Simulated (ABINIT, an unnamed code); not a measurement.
## BaAlSiH (P3m1): G0W0 on several meshes in ABINIT

Wanted: mesh dependence and cost of G0W0 for BaAlSiH (P3m1).

Program: ABINIT 10.8.3. Level of theory: LDA and many-body steps on it, plane waves. Results are calculated unless marked as measured.

Report form: the programs' logs are mostly left out.

## (1) Set-up

It takes space group P3m1 (No. 156, trigonal). The conventional cell has a = 4.334 Å, b = 4.334 Å, c = 5.263 Å, α = 90.00°, β = 90.00°, γ = 120.00°. Nearest to Ba lie 3 H at 2.60 Å and 3 Si at 3.47 Å and 3 Al at 3.50 Å. Nearest to Al lie 1 H at 1.74 Å and 3 Si at 2.54 Å. Si has 3 Al at 2.54 Å and 3 H at 3.30 Å and 3 Ba at 3.47 Å nearest. H has 1 Al at 1.74 Å and 3 Ba at 2.60 Å nearest. Farther neighbours are not listed.

The cell and positions are those that the Materials Project relaxed with its own functionals (PBE, PBE+U or r2SCAN), kept fixed. Spin-orbit coupling is left out unless a step names it.

## (2) Empty states on the mesh, 3×3×2 mesh, 211 bands

This step: ABINIT 10.8.3; DFT, LDA, plane waves, norm-conserving pseudopotentials.

The sums over transitions need many empty states on a uniform mesh; this step solves for them.

Contents of run.abi:

```
acell 3*1.0 Angstrom
rprim 
  4.334227520372 0.000000000006 0.000000000000
  -2.167113760192 3.753551138421 0.000000000000
  0.000000000000 0.000000000000 5.262552000000
ntypat 4
znucl 56 13 14 1
natom 4
typat 1 2 3 4
xred 
  0.000000000000 0.000000000000 0.000436000000
  0.666666666667 0.333333333333 0.465248000000
  0.333333333333 0.666666666667 0.542307000000
  0.666666666667 0.333333333333 0.134910000000
pp_dirpath "pseudos"
pseudos "Ba.upf, Al.upf, Si.upf, H.upf"
ecut 31
ngkpt 3 3 2
nshiftk 1
shiftk 0 0 0
kptopt 1
chksymbreak 0
irdden 1
istwfk *1
nband 211
prtvol 0
optdriver 6
gwr_task "HDIAGO"
paral_kgb 0
occopt 1
indata_prefix "in"
outdata_prefix "out"
tmpdata_prefix "tmp"
```

The run is started by

```bash
$ OMP_NUM_THREADS=1 mpirun -n 4 abinit run.abi > log
```

Elapsed: 2.1 min, on 4 MPI ranks of Intel Xeon Platinum 8488C (Sapphire Rapids), shared host; peak memory 5.1 GiB.

Numbers from this step:

```yaml
gap: 1.072 eV
k_of_the_valence_top: 0, 0, 0.5
k_of_the_conduction_bottom: 0.3333, 0, 0
least_direct_gap: 1.647 eV
k_points_computed: 6
lowest_point_of_the_top_converged_band_above_the_valence_top: 87.0789 eV
```

On this mesh the gap is 1.072 eV.

The density comes from a self-consistent run that is not shown.

## (3) Screening, 3×3×2 mesh, 88 bands, screening to 114.3 eV

The RPA dielectric matrix is built and inverted for each q.

This step: RPA screening on LDA, plane waves, norm-conserving pseudopotentials.

Changes to run.abi since step 2:

```diff
@@ -22,10 +22,11 @@
 chksymbreak 0
-irdden 1
 istwfk *1
-nband 211
-prtvol 0
-optdriver 6
-gwr_task "HDIAGO"
-paral_kgb 0
 occopt 1
+irdwfk 1
+optdriver 3
+nband 88
+ecuteps 4.2
+inclvkb 2
+awtr 1
+symchi 1
 indata_prefix "in"
```

Elapsed: 10 s, on 4 MPI ranks; peak memory 0.65 GiB.

Numbers from this step:

| Quantity | Value |
| --- | --- |
| ε∞ with local fields, on this mesh, along the program's q direction | 22.19 |
| the same without local fields | 24.91 |
| plasma frequency | 17.03 eV |
| plane waves in the screening matrix | 225 |

Local fields lower ε∞ by 11 %. On a Γ-centred mesh this coarse the value itself is usually too large, while a short band sum pulls it down.

## (4) 3×3×2

The self-energy is evaluated for the states that the input lists, and the levels follow from it, in one-shot runs by the linearised quasiparticle equation.

This step: G0W0 on LDA, plane waves, norm-conserving pseudopotentials.

Changes to run.abi since step 3:

```diff
@@ -25,8 +25,19 @@
 irdwfk 1
-optdriver 3
+optdriver 4
 nband 88
+gwcalctyp 0
+ecutsigx 31
+symsigma 1
+nkptgw 3
+kptgw 
+  0.0000000000 0.0000000000 0.5000000000
+  0.3333333333 0.0000000000 0.0000000000
+  0.0000000000 0.0000000000 0.0000000000
+bdgw 
+  7 12
+  8 11
+  8 12
 ecuteps 4.2
-inclvkb 2
-awtr 1
-symchi 1
+irdscr 1
+ppmodel 1
 indata_prefix "in"
```

It took 8.9 s on 4 MPI ranks; peak memory 0.61 GiB.

Numbers from this step:

```
G0W0 gap on the points computed              : 1.464 eV
starting gap on the mesh                     : 1.072 eV
k of the valence top                         : 0, 0, 0.5
k of the conduction bottom                   : 0.3333, 0, 0
Z at the valence top                         : 0.755
Z at the conduction bottom                   : 0.77
least direct G0W0 gap on the computed points : 1.954 eV
```

The gap on the mesh goes from 1.07 eV to 1.46 eV, a correction of +0.39 eV.

## (5) Empty states on the mesh, 3×3×4 mesh, 96 bands

This step: DFT, LDA, plane waves, norm-conserving pseudopotentials.

Changes to run.abi since step 4:

```diff
@@ -17,3 +17,3 @@
 ecut 31
-ngkpt 3 3 2
+ngkpt 3 3 4
 nshiftk 1
@@ -22,22 +22,10 @@
 chksymbreak 0
+iscf -2
+irdden 1
 istwfk *1
-occopt 1
-irdwfk 1
-optdriver 4
-nband 88
-gwcalctyp 0
-ecutsigx 31
-symsigma 1
-nkptgw 3
-kptgw 
-  0.0000000000 0.0000000000 0.5000000000
-  0.3333333333 0.0000000000 0.0000000000
-  0.0000000000 0.0000000000 0.0000000000
-bdgw 
-  7 12
-  8 11
-  8 12
-ecuteps 4.2
-irdscr 1
-ppmodel 1
+nband 96
+nbdbuf 8
+tolwfr 1e-09
+nstep 60
+prtvol 0
 indata_prefix "in"
```

Elapsed: 41 s, on 4 MPI ranks; peak memory 0.4 GiB; 2.7 min of CPU time.

Numbers from this step:

| Property | Result |
| --- | --- |
| gap | 0.8604 eV |
| k of the valence top | 0, 0, 0.5 |
| k of the conduction bottom | -0.3333, 0, 0.25 |
| least direct gap | 1.272 eV |
| k points computed | 10 |
| lowest point of the top converged band, above the valence top | 44.60 eV |

On this mesh the gap is 0.860 eV.

## (6) Screening, 3×3×4 mesh, 88 bands, screening to 114.3 eV

This step: RPA screening on LDA, plane waves, norm-conserving pseudopotentials.

Changes to run.abi since step 5:

```diff
@@ -22,10 +22,11 @@
 chksymbreak 0
-iscf -2
-irdden 1
 istwfk *1
-nband 96
-nbdbuf 8
-tolwfr 1e-09
-nstep 60
-prtvol 0
+occopt 1
+irdwfk 1
+optdriver 3
+nband 88
+ecuteps 4.2
+inclvkb 2
+awtr 1
+symchi 1
 indata_prefix "in"
```

It took 22 s on 4 MPI ranks; peak memory 0.84 GiB; 88 s of CPU time.

Numbers from this step:

```yaml
eps_infinity_with_local_fields_on_this_mesh_along_the_program_s_q_direction: 22.65
the_same_without_local_fields: 25.39
plasma_frequency: 17.03 eV
plane_waves_in_the_screening_matrix: 225
```

## (7) 3×3×4

This step: G0W0 on LDA, plane waves, norm-conserving pseudopotentials.

Changes to run.abi since step 6:

```diff
@@ -25,8 +25,19 @@
 irdwfk 1
-optdriver 3
+optdriver 4
 nband 88
+gwcalctyp 0
+ecutsigx 31
+symsigma 1
+nkptgw 3
+kptgw 
+  0.0000000000 0.0000000000 0.5000000000
+  -0.3333333333 0.0000000000 0.2500000000
+  0.0000000000 0.0000000000 0.0000000000
+bdgw 
+  7 12
+  8 11
+  8 12
 ecuteps 4.2
-inclvkb 2
-awtr 1
-symchi 1
+irdscr 1
+ppmodel 1
 indata_prefix "in"
```

Wall time 13 s (4 MPI ranks); peak memory 0.8 GiB; 53 s of CPU time.

This step gave:

```
G0W0 gap on the points computed              : 1.319 eV
starting gap on the mesh                     : 0.8604 eV
k of the valence top                         : 0, 0, 0.5
k of the conduction bottom                   : -0.3333, 0, 0.25
Z at the valence top                         : 0.758
Z at the conduction bottom                   : 0.777
least direct G0W0 gap on the computed points : 1.690 eV
```

Against G0W0 in ABINIT (3×3×2 mesh, 88 bands, screening to 114.3 eV, Godby-Needs plasmon pole), the gap moves by −0.145 eV.

## (8) The runs together

Times are wall times on 4 MPI ranks of Intel Xeon Platinum 8488C (Sapphire Rapids), shared host, good to a factor of about two. A run's time includes the screening step that it read.

| run | mesh | bands | screening cutoff (eV) | DFT gap (eV) | gap on the mesh (eV) | direct (eV) | ε∞ used | time |
| --- | --- | --- | --- | --- | --- | --- | --- | --- |
| 3×3×2 | 3×3×2 | 88 | 114.3 | 1.072 | 1.464 | 1.954 | 22.19 | 19 s |
| 3×3×4 | 3×3×4 | 88 | 114.3 | 0.860 | 1.319 | 1.690 | 22.65 | 35 s |

## (9) Outcome

- 3×3×2: 1.464 eV
- 3×3×4: 1.319 eV
- known limits: not at the basis limit; no spin-orbit coupling; coarse k mesh

3×3×4: −0.145 eV against 3×3×2, −0.212 eV of it in the start. Bands and cutoff are finite, so the gap is not at the basis limit. The miss can reach some tenths of an eV and take either sign; the mesh is an error of its own. In the G0W0 runs levels were corrected at 3 k points alone, so a gap called «on the mesh» is the least over those, and an edge elsewhere would be missed. A denser mesh or path gives a starting gap of 0.66 eV: the GW mesh misses a band edge, so its gaps are not the fundamental one. The 3×3×2 mesh is coarse for this cell, which bears on the long-range parts of exchange and screening. The many-body steps are scalar-relativistic: spin-orbit coupling is not in them.

[Paths, hosts, dates, memory and timing lines, banners, echoed tables and standing remarks are left out of the program output.]

[Logs are printed without paths, hosts, clocks, repeated set-up lines and the standing remarks that a program may print on its own settings, such as how far it seeks lower states.]

[Runs of the session that timed out or met a known fault of the program may be left out.]

[Hosts, paths, dates, database ids (printed as entryN), source tags and the programs' standing remarks are cut or masked in the printed files.]

[G0W0 gaps are taken among the corrected bands and points alone; a level outside them can change the order at an edge.]

[Where the unnamed code stands beside ABINIT at settings called matched, ABINIT's density can come from a denser mesh and the files from another edition; pairs whose starting gaps differed by over 0.03 eV were left out, so agreement reads better than it is.]
